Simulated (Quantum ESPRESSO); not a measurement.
Computed results, one entry a study.

```xyz
2
Lattice="-2.783 0.000 2.783 0.000 2.783 2.783 -2.783 2.783 0.000" Properties=species:S:1:pos:R:3 pbc="T T T" subject="ZnSe (Stilleite): third-order response" method="DFT LDA, scalar-relativistic, plane waves, PseudoDojo norm-conserving pseudopotentials" program="Quantum ESPRESSO 8.0 development, patched" settings_of_one_run="cutoff 86 Ry, 8×8×8 k-mesh, fixed occupations, response threshold 1.00e-18, field response on, Raman on, q point (0, 0, 0)" notes="These are harmonic frequencies at zero temperature: anharmonic shifts and linewidths and thermal expansion are left out." space_group_after_relaxation="F-43m" volume_per_atom="21.6 Å³" gap_on_the_k_mesh="1.25 eV" highest_optical_zone_centre_mode_no_lo_to_term="218.7 cm⁻¹" highest_mode_moved_by_the_lo_to_term="251.7 cm⁻¹" mean_high_frequency_dielectric_constant="8.24" largest_born_charge_in_size_third_of_the_trace="2.03 e" mean_static_dielectric_constant="10.9" imaginary_optical_modes_at_the_zone_centre_no_q_mesh_in_this_session="none"
Zn    0.000    0.000    0.000
Se   -1.392    1.392    1.392
```

Measured cost of this study's runs, whether or not they are used above (LDA, ZnSe, 2 atoms), on shared hosts:

| program | run | k-mesh | cutoff | hardware | runs | wall time |
| --- | --- | --- | --- | --- | --- | --- |
| Quantum ESPRESSO's pw.x | SCF | 6×6×6 | 86 Ry | 4 MPI ranks of AMD EPYC (Zen 3) | 1 | 15 s |
| Quantum ESPRESSO's pw.x | cell relaxation | 8×8×8 | 103 Ry | 4 MPI ranks of AMD EPYC (Zen 3) | 1 | 3.1 min |
| Quantum ESPRESSO's pw.x | SCF | 8×8×8 | 86 Ry | 4 MPI ranks of AMD EPYC (Zen 3) | 1 | 32 s |
| Quantum ESPRESSO's ph.x | phonons by linear response | 8×8×8 | 86 Ry | 4 MPI ranks of AMD EPYC (Zen 3) | 1 | 47 min |
| Quantum ESPRESSO's dynmat.x | zone-centre modes, IR and Raman | 8×8×8 | 86 Ry | 1 thread of AMD EPYC (Zen 3) | 3 | 0.73 to 0.85 s each |
| Quantum ESPRESSO's dynmat.x | zone-centre modes, IR and Raman (altered settings) | 8×8×8 | 86 Ry | 1 thread of AMD EPYC (Zen 3) | 1 | 0.72 s |

Each time is that of one step. Some steps read the files of earlier runs, which need not all be listed here.

[Host names and launcher messages were left out of these logs when they were recorded.]

[Logs are printed without paths, hosts, clocks, repeated set-up lines and the standing remarks that a program may print on its own settings, such as how far it seeks lower states.]

[Hosts, paths, dates, database ids (printed as entryN), source tags and the programs' standing remarks are cut or masked in the printed files.]
